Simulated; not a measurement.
# SiC (F-43m): H_i (antibonding, by C), q = 0, part 2 of 2

How does the lattice of SiC (F-43m) respond to H_i (antibonding, by C) at charge 0, and which states lie at the filling edge? The model is a cell of 54 host atoms with 1 H put in.

Plane-wave PAW DFT, r2SCAN; relaxation and single points of a defect supercell.

So far. Step 2 (Geometry, r2SCAN): Among the bonds that opened: Si33–C28 1.94 to 2.87 Å.

### Step 3. Single point on the relaxed structure

Level of this step: plane-wave PAW DFT, r2SCAN; single point of a neutral defect supercell on the structure relaxed with r2SCAN; PAW set soft_1.

This run also reports how far each state near the gap is spread, and the spin density at the nuclei.

q0_M1.point/input.yaml

```yaml
crystal:
  checkpoint: "../q0_M1.relax.run"
  host: checkpoint
basis:
  ecutwfc: 500
  xc_grid: 2
hamiltonian:
  xc: r2scan
  pseudopotentials: { kind: paw, paw: { folder: soft_1 } }
kpoints:
  mp_grid: { grid: [2, 2, 2], shift: [0.5, 0.5, 0.5] }
magnetization:
  spin_polarized: true
  initial_magnetization: 1
  spin_locking: { lock_magnetization: hard }
scf:
  occupations: { method: fixed }
  max_iter: 60
output:
  forces: true
  eigenvalues: true
  charged_corrections:
    epsilon: 7.06
    static_epsilon: 10.43
    defect_position: [0.465221, 0.465221, 0.271005]
  eigenstates: { localisation: true }
  populations: true
  efg: {}
checkpoint:
  read: "../q0_M1.relax.run"
  write: "../q0_M1.point.run"
  compress: false
  write_wavefunctions: false
  write_every: 100000
```

Command:

```console
> dft run input.yaml --threads 4 --pin off --max-ram 7536MiB --backend cpu --events-out ev --progress --plain --runs-dir out
```

Numbers of over 12 decimals in the logs are rounded to 6 here.

The log of the run:

```text
[...]
crystal.checkpoint: the structure is that of <dir>, a `relax` run, at its step 14: its result, under r2scan at a charge of 0 e; 55 atoms read, 0 with a starting moment; crystal.structure_sha256 for this input is
[...]
Crystal: 55 atoms, lattice volume = 609.897 Å³
Basis set: ecut = 500 eV, 15473 PW (Γ), exchange–correlation on 144×144×144 points (8 copies of the dense FFT grid, shifted against one another)
Bands: 164, of which v1, the nominal top of the filled ones, is band 109 counted from 1 (108 counted from 0)
Symmetry: 1 space group operations
[...]
k-points: 4 of 8 (time reversal used)
[...]
Stability of the state it starts from, as read at its close in the collinear treatment: not read, because the mixer in use, unlike msr1, does not test its closes by its own steps (another_mixer); its run was given moments
Starting moments: Σ|m| = 1 μB on 55 of 55 sites; this step starts from the density that it was given
[...]
SCF iter   1: F=—  HF=-24076.672188 eV  |F-HF|=—  |Δ(HF+E_count)|=         —  Δρ=1.33e-6 (↑1.33e-6 ↓1.32e-6)  dr2=2.83e-8  dr2_τ=3.11e-10  dr2_m=5.81e-12  M=1.000 μB ∫|m|=1.108 μB  β_m=1.20  ethr=4.12e-11  ⟨swp⟩=3.2  Hψ=3070  notcnv=0
[...]
SCF iter   2: F=-24076.672188 eV  HF=-24076.672188 eV  |F-HF|=8.46e-9  |Δ(HF+E_count)|=   6.93e-9  Δρ=9.94e-7 (↑9.89e-7 ↓9.94e-7)  dr2=1.62e-8  dr2_τ=1.69e-10  dr2_m=3.41e-13  M=1.000 μB ∫|m|=1.108 μB  ethr=1.30e-11  ⟨swp⟩=2.0  Hψ=2212  notcnv=0
SCF 1 converged in 2 iterations: F = -24076.672188 eV  dr2 = 1.62e-8
[...]
this state was not tested for a lower state beside it, because the mixer in use, unlike msr1, does not test its closes by its own steps (another_mixer; see scf.mixing.algorithm and scf.lower_state_search)
SCF converged after 2 iterations
Magnetization: 1.0000 μB (109.0000 up, 108.0000 down)
Absolute magnetization: 1.1123 μB (∫|ρ↑−ρ↓|, with the PAW one-centre terms)
[...]
Per-site moments (μB) at R_I (Å): [(0.00190883, 0.799080), (0.00812446, 0.796624), (0.00660027, 0.792014), [... 52 left out ...]
Free energy (F): -24076.672188 eV
[...]
Internal energy: -24076.672188 eV  (E = F + TS)
E sigma→0 (E₀):  -24076.672188 eV
Fermi energy:    9.848173 (↑ 9.848173, ↓ 8.170558) eV
[...]
--- Forces (eV/Å), atoms counted from 1 ---
  atom   1  Si    -0.00131866     0.00034154    -0.00047460
  atom   2  C      0.00036808    -0.00041488     0.00144223
  [... 23 atoms left out ...]
  atom  26  C     -0.00280730    -0.00030353    -0.00124336
  atom  27  Si     0.00241742     0.00025676     0.00201217
  atom  28  C     -0.00194720     0.00110449    -0.00080782
  [... 2 atoms left out ...]
  atom  31  Si     0.00083726     0.00023046    -0.00011762
  atom  32  C     -0.00102709    -0.00173081     0.00273097
  atom  33  Si    -0.00088256     0.00124649    -0.00166397
  [... 10 atoms left out ...]
  atom  44  C     -0.00226746     0.00010525     0.00038412
  atom  45  Si     0.00306786    -0.00269635    -0.00078253
  [... 3 atoms left out ...]
  atom  49  Si     0.00110780     0.00015216    -0.00129070
  [... 5 atoms left out ...]
  atom  55  H      0.00164503    -0.00032893    -0.00138384
  max |Σ_I F_I| component: 5.38e-3 eV/Å
--- PAW observables at the nuclei: V_zz in 10²¹ V/m², potentials from the cell's mean, atoms counted from 1 ---
  [... 50 lines on atoms farther from the defect left out ...]
  atom  26  C  V_zz =    -0.089481   η = 0.3164   by run symmetry: allowed
            electrostatic potential = -416.789487 V   contact ρ = 865.656914 e/Å³   contact ρ_s (e/Å³): all electrons +0.034460, valence +0.033082
  atom  27  Si V_zz =    -0.707455   η = 0.8466   by run symmetry: allowed
[...]
atom  28  C  V_zz =    +1.731288   η = 0.0335   by run symmetry: allowed
[...]
atom  31  Si V_zz =    +0.526818   η = 0.2635   by run symmetry: allowed
[...]
atom  32  C  V_zz =    +0.719368   η = 0.1459   by run symmetry: allowed
[...]
atom  33  Si V_zz =    +4.840136   η = 0.0213   by run symmetry: allowed
[...]
atom  44  C  V_zz =    +0.044018   η = 0.6121   by run symmetry: allowed
[...]
atom  45  Si V_zz =    -0.721914   η = 0.9961   by run symmetry: allowed
[...]
atom  49  Si V_zz =    +0.456242   η = 0.1807   by run symmetry: allowed
[...]
atom  55  H  V_zz =    +3.592650   η = 0.0002   by run symmetry: allowed
[...]
--- Band table (eV; the first three rows and the last of 8) ---
[...]
[... further k-points left out ...]
--- Löwdin populations: 55 sites ---
  site symbol       q [e]    m [muB]
     0     Si      3.0057     0.0089
     1      C      4.9186     0.0125
  [... 23 atoms left out ...]
    25      C      4.9178     0.0028
    26     Si      2.9846     0.0087
    27      C      4.8318     0.0291
  [... 2 atoms left out ...]
    30     Si      2.9982     0.0144
    31      C      4.9215     0.0158
    32     Si      3.1227     0.3716
  [... 10 atoms left out ...]
    43      C      4.9179     0.0023
    44     Si      2.9849     0.0093
  [... 3 atoms left out ...]
    48     Si      2.9994     0.0172
  [... 5 atoms left out ...]
    54      H      0.8744    -0.0026
  spilling = 0.010076 (of n_electrons = 217.000000)
```

The job ended after 25 s (4 threads of Intel Xeon Platinum 8559C (Emerald Rapids), shared host; peak memory 3.1 GiB).

From eigenstates.tsv, first k-point; energies on the run's zero. The participation number counts the atoms that a state is spread over, of 55; bands count from 0.

| spin | band | energy (eV) | occupation | participation | largest share on | share |
| --- | --- | --- | --- | --- | --- | --- |
| down | 102 | 7.494 | 1.00 | 36.1 | C16 | 0.05 |
| down | 103 | 7.524 | 1.00 | 41.1 | C48 | 0.04 |
| down | 104 | 7.657 | 1.00 | 42.7 | C24 | 0.04 |
| down | 105 | 7.664 | 1.00 | 41.5 | C22 | 0.04 |
| down | 106 | 8.158 | 1.00 | 39.7 | C48 | 0.04 |
| down | 107 | 8.171 | 1.00 | 40.0 | C6 | 0.03 |
| down | 108 | 10.531 | 0.00 | 18.2 | Si33 | 0.19 |
| down | 109 | 11.150 | 0.00 | 49.4 | Si41 | 0.03 |
| down | 110 | 11.200 | 0.00 | 49.0 | Si7 | 0.03 |
| down | 111 | 11.496 | 0.00 | 45.8 | Si33 | 0.04 |
| down | 112 | 11.831 | 0.00 | 51.9 | Si13 | 0.03 |
| up | 103 | 7.507 | 1.00 | 40.6 | C48 | 0.04 |
| up | 104 | 7.646 | 1.00 | 42.8 | C24 | 0.04 |
| up | 105 | 7.648 | 1.00 | 41.5 | C22 | 0.04 |
| up | 106 | 8.142 | 1.00 | 39.3 | C48 | 0.04 |
| up | 107 | 8.159 | 1.00 | 39.8 | C6 | 0.03 |
| up | 108 | 9.581 | 1.00 | 11.6 | Si33 | 0.25 |
| up | 109 | 11.108 | 0.00 | 49.4 | Si41 | 0.03 |
| up | 110 | 11.157 | 0.00 | 49.0 | Si17 | 0.03 |
| up | 111 | 11.399 | 0.00 | 46.8 | Si13 | 0.04 |
| up | 112 | 11.774 | 0.00 | 51.5 | Si33 | 0.03 |
| up | 113 | 11.872 | 0.00 | 47.1 | Si51 | 0.03 |

Under r2SCAN at the first k-point of a 2×2×2 shifted mesh, the highest filled state is spin up, spread over 12 of 55 atoms, and the lowest empty one, 0.95 eV above it, is spin down, spread over 18 of 55 atoms.

Valence electrons by atom (Löwdin), nearest atoms first, with the excess over far atoms of the same element, which can also hold differences between inequivalent host sites (the log counts sites from 0):

| atom | distance from the centre (Å) | electrons | excess |
| --- | --- | --- | --- |
| H55 | 1.13 | 0.874 | - |
| C28 | 1.25 | 4.832 | -0.087 |
| Si45 | 1.95 | 2.985 | -0.021 |
| Si27 | 1.95 | 2.985 | -0.021 |
| C44 | 2.35 | 4.918 | -0.001 |
| C26 | 2.35 | 4.918 | -0.001 |
| C32 | 2.39 | 4.921 | 0.003 |
| Si33 | 2.43 | 3.123 | 0.117 |

The largest moments in the atoms' spheres: Si33 0.06, C22 0.01, C34 0.01, C40 0.01, C24 0.01, C16 0.01 μB.

Isotropic hyperfine couplings from the contact spin densities (Fermi contact term with core polarisation, no dipolar part), the largest:

| atom | isotope | distance from the centre (Å) | contact spin density (e/Å³) | A (MHz) |
| --- | --- | --- | --- | --- |
| Si33 | 29Si | 2.43 | 1.20 | -158.4 |
| C28 | 13C | 1.25 | 0.217 | 36.1 |
| C40 | 13C | 3.40 | 0.181 | 30.2 |
| C24 | 13C | 4.17 | 0.181 | 30.2 |
| C22 | 13C | 3.41 | 0.171 | 28.5 |
| C16 | 13C | 3.40 | 0.168 | 28.1 |
| C32 | 13C | 2.39 | 0.168 | 28.0 |
| C34 | 13C | 3.40 | 0.159 | 26.5 |
| C4 | 13C | 5.60 | 0.115 | 19.2 |
| C20 | 13C | 5.06 | 0.115 | 19.1 |

From the caveats of place-levels on the r2SCAN run of this state at a 2×2×2 shifted mesh, each cut to its opening words:

- charge 0 (1 μB): its displacements don't fall off away from the defect: farther atoms stand 0.015 Å off the host's places
- charge 0 (1 μB): flagged: stability check not made

### Step 4. Outcome

```
charge                                                                 : 0
total moment                                                           : 1.00 μB, locked in the input
energy gained in the first finished relaxation of this state as set up : 2.75 eV, from the start as set up
largest displacement from the places given at the start                : 1.13 Å
neighbours of H55                                                      : C 1.09, Si 1.78, Si 2.40, Si 2.40, Si 2.40, C 2.61, C 2.61, C 2.61 Å
highest filled state at the first k-point                              : spin up, spread over 12 of 55 atoms
lowest empty state at the first k-point                                : 0.95 eV above it, spin down, spread over 18 of 55 atoms
largest contact hyperfine coupling                                     : -158 MHz (29Si, Si33)
```

At charge 0 the cell relaxes by 2.75 eV from its start (a figure that depends in part on that start) in its first finished relaxation; after the last one (r2SCAN) atoms stand up to 1.13 Å from the places given at the start; at the first k-point the highest filled state is spread over 12 of 55 atoms and the lowest empty one lies 0.95 eV above it. place-levels (r2SCAN) holds charge 0 at 1 μB, and puts (+1/0) at 1.55 eV and (0/−1) at 1.82 eV (with band filling) above the valence top, with a gap of 1.76 eV. The energy fell by 2.751 eV from the randomly displaced start; against the sites as typed, H55 ends farthest off, by 1.13 Å, once the mean shift is taken out. H55 ends 1.13 Å from where it was put, so the defect's name tells the start alone. What this leaves open: r2SCAN makes the gap too small and tends to spread out bound carriers.

[Logs are printed without paths, hosts, clocks, repeated set-up lines and the standing remarks that a program may print on its own settings, such as how far it seeks lower states.]

[Hosts, paths, dates, database ids (printed as entryN), source tags and the programs' standing remarks are cut or masked in the printed files.]

[A defect's name tells the site on which it was built; relaxed atoms can leave that site.]

[For some hosts the program warned that the k-mesh of the response run may be too coarse for force constants and the static dielectric constant; such warnings are not shown here.]
